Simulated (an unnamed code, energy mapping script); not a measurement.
# Spin model of CrSBr monolayer from collinear orders

Aim: the exchange couplings of CrSBr monolayer from the energies of a few collinear orders, and the ordering temperature that they give.

Calculated with the unnamed code; PBE with U = 3.15 eV on Cr d, ortho-atomic projectors; plane waves, U on orthogonalised atomic orbitals unless named otherwise, collinear spin, no spin–orbit coupling.

Most raw output is cut from this account.

### Step 1. The structure

The cell holds 6 atoms: 2 Cr, 2 S and 2 Br. Its edges and angles: a = 3.540 Å, b = 4.755 Å, c = 20.608 Å, α = 90.0°, β = 90.0°, γ = 90.0°. It derives from CrSBr. one layer cut from the bulk crystal, unrelaxed, 15 A of vacuum. Vacuum lies along c.

The cell comes from a database of computed structures, and need not be the one that the compound takes in experiment.

The U corrects the self-interaction that lets semilocal functionals spread d and f electrons too far. Its value here is typed, not computed.

### Step 2. Seed run in the crystal's own cell

A corrected shell can settle in several orbital fillings. One parallel run, with an occupation width a fifth wider than the orders use, therefore is to supply the occupation matrices. All orders start from them.

Contents of input.yaml:

```yaml
crystal:
  lattice:
    - [3.540456, 0.0, 0.0]
    - [0.0, 4.755472, 0.0]
    - [0.0, 0.0, 20.607928]
  atoms:
    - { symbol: Cr, position: [0.5, 0.0, 0.45061], spin: 3.0 }
    - { symbol: S, position: [0.5, 0.5, 0.471284] }
    - { symbol: S, position: [0.0, 0.0, 0.528716] }
    - { symbol: Br, position: [0.0, 0.0, 0.363938] }
    - { symbol: Cr, position: [0.0, 0.5, 0.54939], spin: 3.0 }
    - { symbol: Br, position: [0.5, 0.5, 0.636062] }
magnetization:
  spin_polarized: true
kpoints:
  mp_grid: { grid: [8, 6, 1] }
hamiltonian:
  xc: pbe
  hubbard:
    sites: [{ species: Cr, l: d, u_eff: 3.15 }]
    projectors: ortho-atomic
scf:
  occupations: { method: fermi_dirac, width: 0.06 }
output:
  eigenvalues: true
```

Launch:

```bash
$ dft run input.yaml --threads 4 --pin off --max-ram 8192MiB --backend cpu --events-out ev --progress --plain --runs-dir out
```

The job ended after 13 s (4 threads of Arm Neoverse V2, shared host; peak memory 1 GiB; 51 s of CPU time).

Numbers from this step:

| Property | Result |
| --- | --- |
| final state | ferromagnetic |
| electrons in the corrected shells | 4.680, 4.680 e |
| largest moment | 2.914 μB |

### Step 3. Run 1 (parallel; cell A, 12 atoms)

The parallel order is the zero of energy for this cell and mesh.

Contents of input.yaml:

```yaml
crystal:
  lattice:
    - [3.540456, 4.755472, 0.0]
    - [0.0, 9.510944, 0.0]
    - [0.0, 0.0, 20.607928]
  atoms:
    - { symbol: Cr, position: [0.5, 0.75, 0.45061], spin: 3.0 }
    - { symbol: Cr, position: [0.5, 0.25, 0.45061], spin: 3.0 }
    - { symbol: S, position: [0.5, 0.0, 0.471284] }
    - { symbol: S, position: [0.5, 0.5, 0.471284] }
    - { symbol: S, position: [0.0, 0.0, 0.528716] }
    - { symbol: S, position: [0.0, 0.5, 0.528716] }
    - { symbol: Br, position: [0.0, 0.0, 0.363938] }
    - { symbol: Br, position: [0.0, 0.5, 0.363938] }
    - { symbol: Cr, position: [0.0, 0.25, 0.54939], spin: 3.0 }
    - { symbol: Cr, position: [0.0, 0.75, 0.54939], spin: 3.0 }
    - { symbol: Br, position: [0.5, 0.0, 0.636062] }
    - { symbol: Br, position: [0.5, 0.5, 0.636062] }
magnetization:
  spin_polarized: true
kpoints:
  mp_grid: { grid: [10, 5, 1] }
hamiltonian:
  xc: pbe
  hubbard:
    sites:
      - { species: Cr, l: d, u_eff: 3.15 }
      - { site: 0, l: d, u_eff: 3.15, starting_ns: [{ spin: up, occupation_matrix: cr1_major }, { spin: down, occupation_matrix: cr1_minor }] }
      - { site: 1, l: d, u_eff: 3.15, starting_ns: [{ spin: up, occupation_matrix: cr1_major }, { spin: down, occupation_matrix: cr1_minor }] }
      - { site: 8, l: d, u_eff: 3.15, starting_ns: [{ spin: up, occupation_matrix: cr5_major }, { spin: down, occupation_matrix: cr5_minor }] }
      - { site: 9, l: d, u_eff: 3.15, starting_ns: [{ spin: up, occupation_matrix: cr5_major }, { spin: down, occupation_matrix: cr5_minor }] }
    projectors: ortho-atomic
    occupation_matrices:
      cr1_major:
        matrix:
          - [0.861, 0.0, 0.0, -0.215, 0.0]
          - [0.0, 0.528, 0.0, 0.0, 0.0]
          - [0.0, 0.0, 0.98, 0.0, 0.0]
          - [-0.215, 0.0, 0.0, 0.62, 0.0]
          - [0.0, 0.0, 0.0, 0.0, 0.987]
      cr1_minor:
        matrix:
          - [0.107, 0.0, 0.0, 0.079, 0.0]
          - [0.0, 0.262, 0.0, 0.0, 0.0]
          - [0.0, 0.0, 0.063, 0.0, 0.0]
          - [0.079, 0.0, 0.0, 0.208, 0.0]
          - [0.0, 0.0, 0.0, 0.0, 0.064]
      cr5_major:
        matrix:
          - [0.861, 0.0, 0.0, -0.215, 0.0]
          - [0.0, 0.528, 0.0, 0.0, 0.0]
          - [0.0, 0.0, 0.98, 0.0, 0.0]
          - [-0.215, 0.0, 0.0, 0.62, 0.0]
          - [0.0, 0.0, 0.0, 0.0, 0.987]
      cr5_minor:
        matrix:
          - [0.107, 0.0, 0.0, 0.079, 0.0]
          - [0.0, 0.262, 0.0, 0.0, 0.0]
          - [0.0, 0.0, 0.063, 0.0, 0.0]
          - [0.079, 0.0, 0.0, 0.208, 0.0]
          - [0.0, 0.0, 0.0, 0.0, 0.064]
scf:
  occupations: { method: fermi_dirac, width: 0.05 }
output:
  eigenvalues: true
```

Run time: 44 s. Hardware: 4 threads; peak memory 2.6 GiB; 2.8 min of CPU time.

Spin moment in the sphere by atom:

```csv
atom,spin moment in the sphere (μB)
Cr1,2.92
Cr2,2.92
S3,-0.21
S4,-0.21
S5,-0.21
S6,-0.21
Br7,-0.06
Br8,-0.06
Cr9,2.92
Cr10,2.92
Br11,-0.06
Br12,-0.06
```

The run ends ferromagnetic.

### Step 4. Run 2 (compensated +−+−; cell A, 12 atoms)

This order reverses 2 of the 2 neighbours at 3.54 Å, 2 of the 4 neighbours at 3.60 Å and 2 of the 2 neighbours at 4.75 Å, counted for an average magnetic atom.

input.yaml, as its differences from that of step 3:

```diff
@@ -7,3 +7,3 @@
     - { symbol: Cr, position: [0.5, 0.75, 0.45061], spin: 3.0 }
-    - { symbol: Cr, position: [0.5, 0.25, 0.45061], spin: 3.0 }
+    - { symbol: Cr, position: [0.5, 0.25, 0.45061], spin: -3.0 }
     - { symbol: S, position: [0.5, 0.0, 0.471284] }
@@ -15,3 +15,3 @@
     - { symbol: Cr, position: [0.0, 0.25, 0.54939], spin: 3.0 }
-    - { symbol: Cr, position: [0.0, 0.75, 0.54939], spin: 3.0 }
+    - { symbol: Cr, position: [0.0, 0.75, 0.54939], spin: -3.0 }
     - { symbol: Br, position: [0.5, 0.0, 0.636062] }
@@ -28,5 +28,5 @@
       - { site: 0, l: d, u_eff: 3.15, starting_ns: [{ spin: up, occupation_matrix: cr1_major }, { spin: down, occupation_matrix: cr1_minor }] }
-      - { site: 1, l: d, u_eff: 3.15, starting_ns: [{ spin: up, occupation_matrix: cr1_major }, { spin: down, occupation_matrix: cr1_minor }] }
+      - { site: 1, l: d, u_eff: 3.15, starting_ns: [{ spin: up, occupation_matrix: cr1_minor }, { spin: down, occupation_matrix: cr1_major }] }
       - { site: 8, l: d, u_eff: 3.15, starting_ns: [{ spin: up, occupation_matrix: cr5_major }, { spin: down, occupation_matrix: cr5_minor }] }
-      - { site: 9, l: d, u_eff: 3.15, starting_ns: [{ spin: up, occupation_matrix: cr5_major }, { spin: down, occupation_matrix: cr5_minor }] }
+      - { site: 9, l: d, u_eff: 3.15, starting_ns: [{ spin: up, occupation_matrix: cr5_minor }, { spin: down, occupation_matrix: cr5_major }] }
     projectors: ortho-atomic
```

The job ended after 47 s (4 threads; peak memory 3 GiB).

Spin moment in the sphere by atom:

```csv
atom,spin moment in the sphere (μB)
Cr1,2.86
Cr2,-2.86
S3,0.00
S4,0.00
S5,0.00
S6,0.00
Br7,0.00
Br8,0.00
Cr9,2.86
Cr10,-2.86
Br11,0.00
Br12,0.00
```

The run ends antiferromagnetic, 69.31 meV a magnetic atom above the parallel order of its cell.

### Step 5. Order 3: uncompensated +++−, cell A of 12 atoms

This order reverses 1 of the 2 neighbours at 3.54 Å, 2 of the 4 neighbours at 3.60 Å and 1 of the 2 neighbours at 4.75 Å, counted for an average magnetic atom.

input.yaml, as its differences from that of step 4:

```diff
@@ -7,3 +7,3 @@
     - { symbol: Cr, position: [0.5, 0.75, 0.45061], spin: 3.0 }
-    - { symbol: Cr, position: [0.5, 0.25, 0.45061], spin: -3.0 }
+    - { symbol: Cr, position: [0.5, 0.25, 0.45061], spin: 3.0 }
     - { symbol: S, position: [0.5, 0.0, 0.471284] }
@@ -28,3 +28,3 @@
       - { site: 0, l: d, u_eff: 3.15, starting_ns: [{ spin: up, occupation_matrix: cr1_major }, { spin: down, occupation_matrix: cr1_minor }] }
-      - { site: 1, l: d, u_eff: 3.15, starting_ns: [{ spin: up, occupation_matrix: cr1_minor }, { spin: down, occupation_matrix: cr1_major }] }
+      - { site: 1, l: d, u_eff: 3.15, starting_ns: [{ spin: up, occupation_matrix: cr1_major }, { spin: down, occupation_matrix: cr1_minor }] }
       - { site: 8, l: d, u_eff: 3.15, starting_ns: [{ spin: up, occupation_matrix: cr5_major }, { spin: down, occupation_matrix: cr5_minor }] }
```

Elapsed: 77 s, on 4 threads; peak memory 2.3 GiB; 5 min of CPU time.

The run ends ferrimagnetic, 49.03 meV a magnetic atom above the parallel order of its cell.

### Step 6. Order 4: parallel, cell B of 6 atoms

A new cell needs its own zero of energy.

Contents of input.yaml:

```yaml
crystal:
  lattice:
    - [3.540456, 0.0, 0.0]
    - [0.0, 4.755472, 0.0]
    - [0.0, 0.0, 20.607928]
  atoms:
    - { symbol: Cr, position: [0.5, 0.0, 0.45061], spin: 3.0 }
    - { symbol: S, position: [0.5, 0.5, 0.471284] }
    - { symbol: S, position: [0.0, 0.0, 0.528716] }
    - { symbol: Br, position: [0.0, 0.0, 0.363938] }
    - { symbol: Cr, position: [0.0, 0.5, 0.54939], spin: 3.0 }
    - { symbol: Br, position: [0.5, 0.5, 0.636062] }
magnetization:
  spin_polarized: true
kpoints:
  mp_grid: { grid: [8, 6, 1] }
hamiltonian:
  xc: pbe
  hubbard:
    sites:
      - { species: Cr, l: d, u_eff: 3.15 }
      - { site: 0, l: d, u_eff: 3.15, starting_ns: [{ spin: up, occupation_matrix: cr1_major }, { spin: down, occupation_matrix: cr1_minor }] }
      - { site: 4, l: d, u_eff: 3.15, starting_ns: [{ spin: up, occupation_matrix: cr5_major }, { spin: down, occupation_matrix: cr5_minor }] }
    projectors: ortho-atomic
    occupation_matrices:
      cr1_major:
        matrix:
          - [0.861, 0.0, 0.0, -0.215, 0.0]
          - [0.0, 0.528, 0.0, 0.0, 0.0]
          - [0.0, 0.0, 0.98, 0.0, 0.0]
          - [-0.215, 0.0, 0.0, 0.62, 0.0]
          - [0.0, 0.0, 0.0, 0.0, 0.987]
      cr1_minor:
        matrix:
          - [0.107, 0.0, 0.0, 0.079, 0.0]
          - [0.0, 0.262, 0.0, 0.0, 0.0]
          - [0.0, 0.0, 0.063, 0.0, 0.0]
          - [0.079, 0.0, 0.0, 0.208, 0.0]
          - [0.0, 0.0, 0.0, 0.0, 0.064]
      cr5_major:
        matrix:
          - [0.861, 0.0, 0.0, -0.215, 0.0]
          - [0.0, 0.528, 0.0, 0.0, 0.0]
          - [0.0, 0.0, 0.98, 0.0, 0.0]
          - [-0.215, 0.0, 0.0, 0.62, 0.0]
          - [0.0, 0.0, 0.0, 0.0, 0.987]
      cr5_minor:
        matrix:
          - [0.107, 0.0, 0.0, 0.079, 0.0]
          - [0.0, 0.262, 0.0, 0.0, 0.0]
          - [0.0, 0.0, 0.063, 0.0, 0.0]
          - [0.079, 0.0, 0.0, 0.208, 0.0]
          - [0.0, 0.0, 0.0, 0.0, 0.064]
scf:
  occupations: { method: fermi_dirac, width: 0.05 }
output:
  eigenvalues: true
```

It took 13 s on 4 threads; peak memory 1 GiB.

The run ends ferromagnetic. For each magnetic atom its energy differs from the parallel run of the first cell by 2.33 meV, an error that one common reference would have brought in.

### Step 7. Compensated +− start in cell B (6 atoms)

This order reverses 0 of the 2 neighbours at 3.54 Å, 4 of the 4 neighbours at 3.60 Å and 0 of the 2 neighbours at 4.75 Å, counted for an average magnetic atom.

input.yaml, as its differences from that of step 6:

```diff
@@ -10,3 +10,3 @@
     - { symbol: Br, position: [0.0, 0.0, 0.363938] }
-    - { symbol: Cr, position: [0.0, 0.5, 0.54939], spin: 3.0 }
+    - { symbol: Cr, position: [0.0, 0.5, 0.54939], spin: -3.0 }
     - { symbol: Br, position: [0.5, 0.5, 0.636062] }
@@ -22,3 +22,3 @@
       - { site: 0, l: d, u_eff: 3.15, starting_ns: [{ spin: up, occupation_matrix: cr1_major }, { spin: down, occupation_matrix: cr1_minor }] }
-      - { site: 4, l: d, u_eff: 3.15, starting_ns: [{ spin: up, occupation_matrix: cr5_major }, { spin: down, occupation_matrix: cr5_minor }] }
+      - { site: 4, l: d, u_eff: 3.15, starting_ns: [{ spin: up, occupation_matrix: cr5_minor }, { spin: down, occupation_matrix: cr5_major }] }
     projectors: ortho-atomic
```

Wall time 21 s (4 threads); peak memory 0.89 GiB.

The run ends antiferromagnetic, 59.86 meV a magnetic atom above the parallel order of its cell.

### Step 8. Order 6: parallel, cell C of 12 atoms

input.yaml, as its differences from that of step 7:

```diff
@@ -3,3 +3,3 @@
     - [3.540456, 0.0, 0.0]
-    - [0.0, 4.755472, 0.0]
+    - [0.0, 9.510944, 0.0]
     - [0.0, 0.0, 20.607928]
@@ -7,7 +7,13 @@
     - { symbol: Cr, position: [0.5, 0.0, 0.45061], spin: 3.0 }
-    - { symbol: S, position: [0.5, 0.5, 0.471284] }
+    - { symbol: Cr, position: [0.5, 0.5, 0.45061], spin: 3.0 }
+    - { symbol: S, position: [0.5, 0.25, 0.471284] }
+    - { symbol: S, position: [0.5, 0.75, 0.471284] }
     - { symbol: S, position: [0.0, 0.0, 0.528716] }
+    - { symbol: S, position: [0.0, 0.5, 0.528716] }
     - { symbol: Br, position: [0.0, 0.0, 0.363938] }
-    - { symbol: Cr, position: [0.0, 0.5, 0.54939], spin: -3.0 }
-    - { symbol: Br, position: [0.5, 0.5, 0.636062] }
+    - { symbol: Br, position: [0.0, 0.5, 0.363938] }
+    - { symbol: Cr, position: [0.0, 0.25, 0.54939], spin: 3.0 }
+    - { symbol: Cr, position: [0.0, 0.75, 0.54939], spin: 3.0 }
+    - { symbol: Br, position: [0.5, 0.25, 0.636062] }
+    - { symbol: Br, position: [0.5, 0.75, 0.636062] }
 magnetization:
@@ -15,3 +21,3 @@
 kpoints:
-  mp_grid: { grid: [8, 6, 1] }
+  mp_grid: { grid: [8, 3, 1] }
 hamiltonian:
@@ -22,3 +28,5 @@
       - { site: 0, l: d, u_eff: 3.15, starting_ns: [{ spin: up, occupation_matrix: cr1_major }, { spin: down, occupation_matrix: cr1_minor }] }
-      - { site: 4, l: d, u_eff: 3.15, starting_ns: [{ spin: up, occupation_matrix: cr5_minor }, { spin: down, occupation_matrix: cr5_major }] }
+      - { site: 1, l: d, u_eff: 3.15, starting_ns: [{ spin: up, occupation_matrix: cr1_major }, { spin: down, occupation_matrix: cr1_minor }] }
+      - { site: 8, l: d, u_eff: 3.15, starting_ns: [{ spin: up, occupation_matrix: cr5_major }, { spin: down, occupation_matrix: cr5_minor }] }
+      - { site: 9, l: d, u_eff: 3.15, starting_ns: [{ spin: up, occupation_matrix: cr5_major }, { spin: down, occupation_matrix: cr5_minor }] }
     projectors: ortho-atomic
```

Wall time 24 s (4 threads); peak memory 2 GiB.

The run ends ferromagnetic. For each magnetic atom its energy differs from the parallel run of the first cell by 2.33 meV, an error that one common reference would have brought in.

### Step 9. Order 7: compensated +−+−, cell C of 12 atoms

This order reverses 0 of the 2 neighbours at 3.54 Å, 2 of the 4 neighbours at 3.60 Å and 2 of the 2 neighbours at 4.75 Å, counted for an average magnetic atom.

input.yaml, as its differences from that of step 8:

```diff
@@ -7,3 +7,3 @@
     - { symbol: Cr, position: [0.5, 0.0, 0.45061], spin: 3.0 }
-    - { symbol: Cr, position: [0.5, 0.5, 0.45061], spin: 3.0 }
+    - { symbol: Cr, position: [0.5, 0.5, 0.45061], spin: -3.0 }
     - { symbol: S, position: [0.5, 0.25, 0.471284] }
@@ -15,3 +15,3 @@
     - { symbol: Cr, position: [0.0, 0.25, 0.54939], spin: 3.0 }
-    - { symbol: Cr, position: [0.0, 0.75, 0.54939], spin: 3.0 }
+    - { symbol: Cr, position: [0.0, 0.75, 0.54939], spin: -3.0 }
     - { symbol: Br, position: [0.5, 0.25, 0.636062] }
@@ -28,5 +28,5 @@
       - { site: 0, l: d, u_eff: 3.15, starting_ns: [{ spin: up, occupation_matrix: cr1_major }, { spin: down, occupation_matrix: cr1_minor }] }
-      - { site: 1, l: d, u_eff: 3.15, starting_ns: [{ spin: up, occupation_matrix: cr1_major }, { spin: down, occupation_matrix: cr1_minor }] }
+      - { site: 1, l: d, u_eff: 3.15, starting_ns: [{ spin: up, occupation_matrix: cr1_minor }, { spin: down, occupation_matrix: cr1_major }] }
       - { site: 8, l: d, u_eff: 3.15, starting_ns: [{ spin: up, occupation_matrix: cr5_major }, { spin: down, occupation_matrix: cr5_minor }] }
-      - { site: 9, l: d, u_eff: 3.15, starting_ns: [{ spin: up, occupation_matrix: cr5_major }, { spin: down, occupation_matrix: cr5_minor }] }
+      - { site: 9, l: d, u_eff: 3.15, starting_ns: [{ spin: up, occupation_matrix: cr5_minor }, { spin: down, occupation_matrix: cr5_major }] }
     projectors: ortho-atomic
```

Elapsed: 14 s, on 4 threads; peak memory 2 GiB.

The run ends antiferromagnetic, 40.16 meV a magnetic atom above the parallel order of its cell.

### Step 10. Mapping onto a Heisenberg model

Each energy difference is a sum of couplings weighted by the pairs that the order reverses. A few near shells are fitted to the differences by least squares. Energies are those extrapolated to zero occupation width, not the free energies F.

Energies from the parallel order of the same cell:

```csv
order,atoms,energy (meV a magnetic atom),moments (μB),moments kept as typed,"opposed neighbours at 3.54, 3.60, 4.75 Å"
parallel in cell A,12,0.00,2.92,yes,"0, 0, 0"
compensated +−+− in cell A,12,69.31,2.86,yes,"2, 2, 2"
uncompensated +++− in cell A,12,49.03,2.83 to 2.89,yes,"1, 2, 1"
parallel in cell B,6,0.00,2.91,yes,"0, 0, 0"
compensated +− in cell B,6,59.86,2.86,yes,"0, 4, 0"
parallel in cell C,12,0.00,2.91,yes,"0, 0, 0"
compensated +−+− in cell C,12,40.16,2.90,yes,"0, 2, 2"
```

Fitted to E = −Σ J e·e over ordered pairs of unit vectors (J > 0 favours parallel moments):

```csv
pair,distance (Å),neighbours,J (meV)
Cr–Cr,3.54,2,7.23
Cr–Cr,3.60,4,7.47
Cr–Cr,4.75,2,2.57
```

These orders cannot tell some unfitted shells from fitted ones: the value at 3.54 Å holds J(3.54) − 2 J(5.93), the value at 3.60 Å holds J(3.60) + J(6.16) + J(7.63) and the value at 4.75 Å holds J(4.75) + 2 J(5.93); other unfitted shells add to the values wholly or in part. No temperature is drawn.

### Step 11. Summary of results

```
lowest order tried                                              : parallel
largest fitted value (a combination of shells), Cr–Cr at 3.60 Å : 7.47 meV
```

In words: Of the orders tried, CrSBr monolayer prefers parallel moments under PBE+U (3.15 eV). The largest fitted value is 7.5 meV, at 3.60 Å. It is a combination of shells that these orders cannot split, so neither its size nor its sign can be laid on that pair alone. The orders also reverse pairs at 5.93 and 6.16 Å, which are not fitted, so the fitted values hold their part too. No fitted order reverses the pairs at 7.08 Å, so their coupling is unknown and is set to zero in the model. The 4 differences hold only 3 independent equations for a pair model, so the fit of 3 couplings has none to spare and its small miss tests the pair form alone. In the fitted orders moments change by up to 2.9 % against the parallel run of the same cell, so their size stays put. With a near shell that the orders cannot separate, no temperature is given.

[Logs and program files are shortened in this print: banners, set-up blocks, solver, clock and traceback lines can be left out without a mark of their own.]

[Logs are printed without paths, hosts, clocks, repeated set-up lines and the standing remarks that a program may print on its own settings, such as how far it seeks lower states.]

[Hosts, paths, dates, database ids (printed as entryN), source tags and the programs' standing remarks are cut or masked in the printed files.]

[Where a cell is said to come from a database of computed structures, the database is the Materials Project.]
